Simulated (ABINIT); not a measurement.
# CaF2 (Fluorite): G0W0 in ABINIT against the exchange cutoff

Wanted: the cheapest exchange cutoff that holds the gap of CaF2 (Fluorite).

Calculated with ABINIT 10.8.3; PBE and many-body steps on it, plane waves.

## Step 1: Starting point

Symmetry: Fm-3m, No. 225, cubic system. The conventional cell has a = 5.462 Å, b = 5.462 Å, c = 5.462 Å, α = 90.00°, β = 90.00°, γ = 90.00°. Nearest to Ca lie 8 F at 2.37 Å. Nearest to F lie 4 Ca at 2.37 Å. Farther neighbours and most contacts between anions are not listed.

The cell and positions come from the Crystallography Open Database and are kept as given unless a step says otherwise.

## Step 2: Screening, 4×4×4 mesh, 78 bands, screening to 163.3 eV

This step: ABINIT 10.8.3; RPA screening on PBE, plane waves, norm-conserving pseudopotentials.

The RPA dielectric matrix is built and inverted for each q.

Contents of run.abi:

```
acell 3*1.0 Angstrom
rprim 
  0.000000000000 2.731000000000 2.731000000000
  2.731000000000 0.000000000000 2.731000000000
  2.731000000000 2.731000000000 -0.000000000000
ntypat 2
znucl 20 9
natom 3
typat 1 2 2
xred 
  0.000000000000 0.000000000000 0.000000000000
  0.250000000000 0.250000000000 0.250000000000
  0.750000000000 0.750000000000 0.750000000000
pp_dirpath "pseudos"
pseudos "Ca.upf, F.upf"
ecut 36
ngkpt 4 4 4
nshiftk 1
shiftk 0 0 0
kptopt 1
chksymbreak 0
istwfk *1
occopt 1
irdwfk 1
optdriver 3
nband 78
ecuteps 6
inclvkb 2
awtr 1
symchi 1
indata_prefix "in"
outdata_prefix "out"
tmpdata_prefix "tmp"
```

The run is started by

```sh
> OMP_NUM_THREADS=1 mpirun -n 8 abinit run.abi > log
```

The log of the run:

```text
.Version 10.8.3 of ABINIT. v10.8.2 released Aug 2026.

 Symmetries : space group Fm -3 m (#225); Bravais cF (face-center cubic)
[... echo of the input left out ...]
== DATASET  1 ==================================================================
-   mpi_nproc: 8, omp_nthreads: 1 (-1 if OMP is not activated)

--- !DatasetInfo
iteration_state: {dtset: 1, }
dimensions: {natom: 3, nkpt: 8, mband: 78, nsppol: 1, nspinor: 1, nspden: 1, mpw: 2874, }
cutoff_energies: {ecut:  36.0, pawecutdg:  -1.0, }
electrons: {nelect:   2.40000000E+01, charge:   0.00000000E+00, occopt:   1.00000000E+00, tsmear:   1.00000000E-02, }

 SCREENING: Calculation of the susceptibility and dielectric matrices

 Based on a program developped by R.W. Godby, V. Olevano, G. Onida, and L. Reining.
 Incorporated in ABINIT by V. Olevano, G.-M. Rignanese, and M. Torrent.
.Using double precision arithmetic ; gwpc =  8

[... cell and pseudopotentials left out ...]
--------------------------------------------------------------------------------

 ==== K-mesh for the wavefunctions ====
 Number of points in the irreducible wedge :     8
[... list of points left out ...]
 Together with 48 symmetry operations and time-reversal symmetry
 yields    64 points in the full Brillouin Zone.

 ==== Q-mesh for the screening function ====
 Number of points in the irreducible wedge :     8
[... list of points left out ...]
 Together with 48 symmetry operations and time-reversal symmetry
 yields    64 points in the full Brillouin Zone.

 setmesh: FFT mesh size selected  =    27x   27x   27
          total number of points  =        19683

 vcoul_init : cutoff-mode = AUXILIARY_FUNCTION
 q-points for optical limit:   1
     1)      0.000010    0.000020    0.000030

- screening: taking advantage of time-reversal symmetry
- Maximum band index for partially occupied states nbvw = 12
- Remaining bands to be divided among processors   nbcw = 66
- Number of bands treated by each node ~8

 Number of electrons calculated from density =   24.0000; Expected =   24.0000
 average of density, n =  0.087301
 r_s =    1.3984
 omega_plasma =   28.5013 [eV]

 calculating chi0 at frequencies [eV] :
  1    0.000000E+00    0.000000E+00
  2    0.000000E+00    2.850135E+01

--------------------------------------------------------------------------------
  q-point number  1        q = ( 0.000000, 0.000000, 0.000000) [r.l.u.]
--------------------------------------------------------------------------------
[... chi0 elements left out ...]
 For q-point:  0.000010 0.000020 0.000030
  dielectric constant =   2.1772
  dielectric constant without local fields =   2.3551

  Average fulfillment of the sum rule on Im[epsilon] for q-point    1 :     54.08  [%]
[... wings left out ...]
  q-point number  2        q = ( 0.250000, 0.000000, 0.000000) [r.l.u.]
--------------------------------------------------------------------------------
[... chi0 elements left out ...]
  Average fulfillment of the sum rule on Im[epsilon] for q-point    2 :     66.34  [%]

 [... 6 further q-points ...]
```

Elapsed: 8.1 s, on 8 MPI ranks of Arm Neoverse V2, shared host; peak memory 1.1 GiB.

This step gave:

```
ε∞ with local fields, on this mesh, along the program's q direction : 2.177
the same without local fields                                       : 2.355
plasma frequency                                                    : 28.50 eV
plane waves in the screening matrix                                 : 181
```

Local fields lower ε∞ by 8 %. On a Γ-centred mesh this coarse the value itself is usually too large, while a short band sum pulls it down.

## Step 3: 3.6 Ha

This step: G0W0 on PBE, plane waves, norm-conserving pseudopotentials.

run.abi, as its differences from that of step 2:

```diff
@@ -24,8 +24,17 @@
 irdwfk 1
-optdriver 3
+optdriver 4
 nband 78
+gwcalctyp 0
+ecutsigx 3.6
+symsigma 1
+nkptgw 2
+kptgw 
+  0.5000000000 0.5000000000 0.0000000000
+  0.0000000000 0.0000000000 0.0000000000
+bdgw 
+  10 14
+  10 15
 ecuteps 6
-inclvkb 2
-awtr 1
-symchi 1
+irdscr 1
+ppmodel 1
 indata_prefix "in"
```

The log of the run:

```text
.Version 10.8.3 of ABINIT. v10.8.2 released Aug 2026.

 Symmetries : space group Fm -3 m (#225); Bravais cF (face-center cubic)
[... echo of the input left out ...]
== DATASET  1 ==================================================================
-   mpi_nproc: 8, omp_nthreads: 1 (-1 if OMP is not activated)

--- !DatasetInfo
iteration_state: {dtset: 1, }
dimensions: {natom: 3, nkpt: 8, mband: 78, nsppol: 1, nspinor: 1, nspden: 1, mpw: 2874, }
cutoff_energies: {ecut:  36.0, pawecutdg:  -1.0, }
electrons: {nelect:   2.40000000E+01, charge:   0.00000000E+00, occopt:   1.00000000E+00, tsmear:   1.00000000E-02, }

 SIGMA: Calculation of the GW corrections

 Based on a program developped by R.W. Godby, V. Olevano, G. Onida, and L. Reining.
 Incorporated in ABINIT by V. Olevano, G.-M. Rignanese, and M. Torrent.
.Using double precision arithmetic ; gwpc =  8

[... cell and pseudopotentials left out ...]
--------------------------------------------------------------------------------

 ==== K-mesh for the wavefunctions ====
 Number of points in the irreducible wedge :     8
[... list of points left out ...]
 Together with 48 symmetry operations and time-reversal symmetry
 yields    64 points in the full Brillouin Zone.

 ==== Q-mesh for screening function ====
 Number of points in the irreducible wedge :     8
[... list of points left out ...]
 Together with 48 symmetry operations and time-reversal symmetry
 yields    64 points in the full Brillouin Zone.

 vcoul_init : cutoff-mode = AUXILIARY_FUNCTION
 q-points for optical limit:   1
     1)      0.000010    0.000020    0.000030
 setmesh: FFT mesh size selected  =    25x   25x   25
          total number of points  =        15625

 Number of electrons calculated from density =   24.0000; Expected =   24.0000
 average of density, n =  0.087301
 r_s =    1.3984
 omega_plasma =   28.5013 [eV]

 === KS Band Gaps ===
  >>>> For spin  1
   Minimum direct gap =   7.5850 [eV], located at k-point      :   0.0000  0.0000  0.0000
   Fundamental gap    =   7.3322 [eV], Top of valence bands at :   0.5000  0.5000  0.0000
                                       Bottom of conduction at :   0.0000  0.0000  0.0000
 SIGMA fundamental parameters:
 PLASMON POLE MODEL  1
 number of plane-waves for SigmaX                   89
 number of plane-waves for SigmaC and W             89
 number of plane-waves for wavefunctions          2741
 number of bands                                    78
 number of independent spin polarizations            1
 number of spinorial components                      1
 number of k-points in IBZ                           8
 number of q-points in IBZ                           8
 number of symmetry operations                      48
 number of k-points in BZ                           64
 number of q-points in BZ                           64
 number of frequencies for dSigma/dE                 9
 frequency step for dSigma/dE [eV]                0.25
 number of omega for Sigma on real axis              0
 max omega for Sigma on real axis  [eV]           0.00
 zcut for avoiding poles [eV]                     0.10

 EPSILON^-1 parameters (SCR file):
 dimension of the eps^-1 matrix on file            181
 dimension of the eps^-1 matrix used                89
 number of plane-waves for wavefunctions          2741
 number of bands                                    78
 number of q-points in IBZ                           8
 number of frequencies                               2
 number of real frequencies                          1
 number of imag frequencies                          1

 matrix elements of self-energy operator (all in [eV])

 Perturbative Calculation

--- !SelfEnergy_ee
iteration_state: {dtset: 1, }
kpoint     : [   0.500,    0.500,    0.000, ]
spin       : 1
KS_gap     :    8.145
QP_gap     :   10.512
Delta_QP_KS:    2.368
data: !SigmaeeData |
     Band     E0 <VxcDFT>   SigX SigC(E0)      Z dSigC/dE  Sig(E)    E-E0       E
       10   0.851 -22.573 -25.594   4.802   0.828  -0.208 -21.097   1.475   2.326
       11   0.851 -22.573 -25.594   4.802   0.828  -0.208 -21.097   1.475   2.326
       12   1.210 -23.182 -25.995   4.874   0.828  -0.208 -21.476   1.706   2.916
       13   9.354 -13.312  -5.543  -3.145   0.881  -0.135  -9.238   4.074  13.428
       14  10.751 -15.901  -6.134  -3.678   0.878  -0.139 -10.556   5.346  16.096

--- !SelfEnergy_ee
iteration_state: {dtset: 1, }
kpoint     : [   0.000,    0.000,    0.000, ]
spin       : 1
KS_gap     :    7.585
QP_gap     :    8.170
Delta_QP_KS:    0.585
data: !SigmaeeData |
     Band     E0 <VxcDFT>   SigX SigC(E0)      Z dSigC/dE  Sig(E)    E-E0       E
       10   0.957 -22.744 -25.735   4.844   0.828  -0.207 -21.209   1.535   2.491
       11   0.957 -22.744 -25.735   4.844   0.828  -0.207 -21.209   1.535   2.491
       12   0.957 -22.744 -25.735   4.844   0.828  -0.207 -21.209   1.535   2.491
       13   8.542  -9.286  -3.751  -3.163   0.894  -0.119  -7.166   2.120  10.662
       14  10.399 -14.763  -5.436  -3.709   0.879  -0.138  -9.828   4.935  15.335
       15  10.399 -14.763  -5.436  -3.709   0.879  -0.138  -9.828   4.935  15.335

== END DATASET(S) ==============================================================
================================================================================

 -outvars: echo values of variables after computation  --------
           etotal      0.0000000000E+00
            nband          78
             nkpt           8
          spgroup         225
 [... the other variables as echoed above ...]

 Calculation completed.
```

Wall time 2.4 s (8 MPI ranks); peak memory 0.11 GiB.

This step gave:

* G0W0 gap on the points computed: 7.746 eV
* starting gap on the mesh: 7.332 eV
* k of the valence top: 0.5, 0.5, 0
* k of the conduction bottom: 0, 0, 0
* Z at the valence top: 0.828
* Z at the conduction bottom: 0.894
* least direct G0W0 gap on the computed points: 8.171 eV

## Step 4: 7.2 Ha

run.abi, as its differences from that of step 3:

```diff
@@ -27,3 +27,3 @@
 gwcalctyp 0
-ecutsigx 3.6
+ecutsigx 7.2
 symsigma 1
```

The log of the run:

```text
.Version 10.8.3 of ABINIT. v10.8.2 released Aug 2026.

 Symmetries : space group Fm -3 m (#225); Bravais cF (face-center cubic)
[... echo of the input left out ...]
== DATASET  1 ==================================================================
-   mpi_nproc: 8, omp_nthreads: 1 (-1 if OMP is not activated)

--- !DatasetInfo
iteration_state: {dtset: 1, }
dimensions: {natom: 3, nkpt: 8, mband: 78, nsppol: 1, nspinor: 1, nspden: 1, mpw: 2874, }
cutoff_energies: {ecut:  36.0, pawecutdg:  -1.0, }
electrons: {nelect:   2.40000000E+01, charge:   0.00000000E+00, occopt:   1.00000000E+00, tsmear:   1.00000000E-02, }

 SIGMA: Calculation of the GW corrections

 Based on a program developped by R.W. Godby, V. Olevano, G. Onida, and L. Reining.
 Incorporated in ABINIT by V. Olevano, G.-M. Rignanese, and M. Torrent.
.Using double precision arithmetic ; gwpc =  8

[... cell and pseudopotentials left out ...]
--------------------------------------------------------------------------------

 ==== K-mesh for the wavefunctions ====
 Number of points in the irreducible wedge :     8
[... list of points left out ...]
 Together with 48 symmetry operations and time-reversal symmetry
 yields    64 points in the full Brillouin Zone.

 ==== Q-mesh for screening function ====
 Number of points in the irreducible wedge :     8
[... list of points left out ...]
 Together with 48 symmetry operations and time-reversal symmetry
 yields    64 points in the full Brillouin Zone.

 vcoul_init : cutoff-mode = AUXILIARY_FUNCTION
 q-points for optical limit:   1
     1)      0.000010    0.000020    0.000030
 setmesh: FFT mesh size selected  =    30x   30x   30
          total number of points  =        27000

 Number of electrons calculated from density =   24.0000; Expected =   24.0000
[...]
number of omega for Sigma on real axis              0
 max omega for Sigma on real axis  [eV]           0.00
 zcut for avoiding poles [eV]                     0.10

 EPSILON^-1 parameters (SCR file):
 dimension of the eps^-1 matrix on file            181
 dimension of the eps^-1 matrix used               181
 number of plane-waves for wavefunctions          2741
 number of bands                                    78
 number of q-points in IBZ                           8
 number of frequencies                               2
 number of real frequencies                          1
 number of imag frequencies                          1

 matrix elements of self-energy operator (all in [eV])

 Perturbative Calculation

--- !SelfEnergy_ee
iteration_state: {dtset: 1, }
kpoint     : [   0.500,    0.500,    0.000, ]
spin       : 1
KS_gap     :    8.145
QP_gap     :   11.614
Delta_QP_KS:    3.469
data: !SigmaeeData |
     Band     E0 <VxcDFT>   SigX SigC(E0)      Z dSigC/dE  Sig(E)    E-E0       E
       10   0.851 -22.573 -28.366   5.109   0.818  -0.223 -23.132  -0.559   0.292
       11   0.851 -22.573 -28.366   5.109   0.818  -0.223 -23.132  -0.559   0.292
       12   1.210 -23.182 -28.905   5.199   0.817  -0.224 -23.610  -0.428   0.782
[...]
--- !SelfEnergy_ee
iteration_state: {dtset: 1, }
kpoint     : [   0.000,    0.000,    0.000, ]
spin       : 1
KS_gap     :    7.585
QP_gap     :    9.434
Delta_QP_KS:    1.850
data: !SigmaeeData |
     Band     E0 <VxcDFT>   SigX SigC(E0)      Z dSigC/dE  Sig(E)    E-E0       E
[...]
14  10.399 -14.763  -6.711  -3.676   0.876  -0.141 -10.929   3.834  14.233
       15  10.399 -14.763  -6.711  -3.676   0.876  -0.141 -10.929   3.834  14.233

== END DATASET(S) ==============================================================
================================================================================

 -outvars: echo values of variables after computation  --------
           etotal      0.0000000000E+00
            nband          78
             nkpt           8
          spgroup         225
 [... the other variables as echoed above ...]

 Calculation completed.
```

Wall time 3.6 s (8 MPI ranks); peak memory 0.97 GiB.

Numbers from this step:

* G0W0 gap on the points computed: 9.057 eV
* starting gap on the mesh: 7.332 eV
* k of the valence top: 0.5, 0.5, 0
* k of the conduction bottom: 0, 0, 0
* Z at the valence top: 0.817
* Z at the conduction bottom: 0.891
* least direct G0W0 gap on the computed points: 9.435 eV

[end of part 1 of 2]

[Paths, hosts, dates, memory and timing lines, banners, echoed tables and standing remarks are left out of the program output.]

[Logs are printed without paths, hosts, clocks, repeated set-up lines and the standing remarks that a program may print on its own settings, such as how far it seeks lower states.]

[Runs of the session that timed out or met a known fault of the program may be left out.]

[Hosts, paths, dates, database ids (printed as entryN), source tags and the programs' standing remarks are cut or masked in the printed files.]

[G0W0 gaps are taken among the corrected bands and points alone; a level outside them can change the order at an edge.]

[Where the unnamed code stands beside ABINIT at settings called matched, ABINIT's density can come from a denser mesh and the files from another edition; pairs whose starting gaps differed by over 0.03 eV were left out, so agreement reads better than it is.]
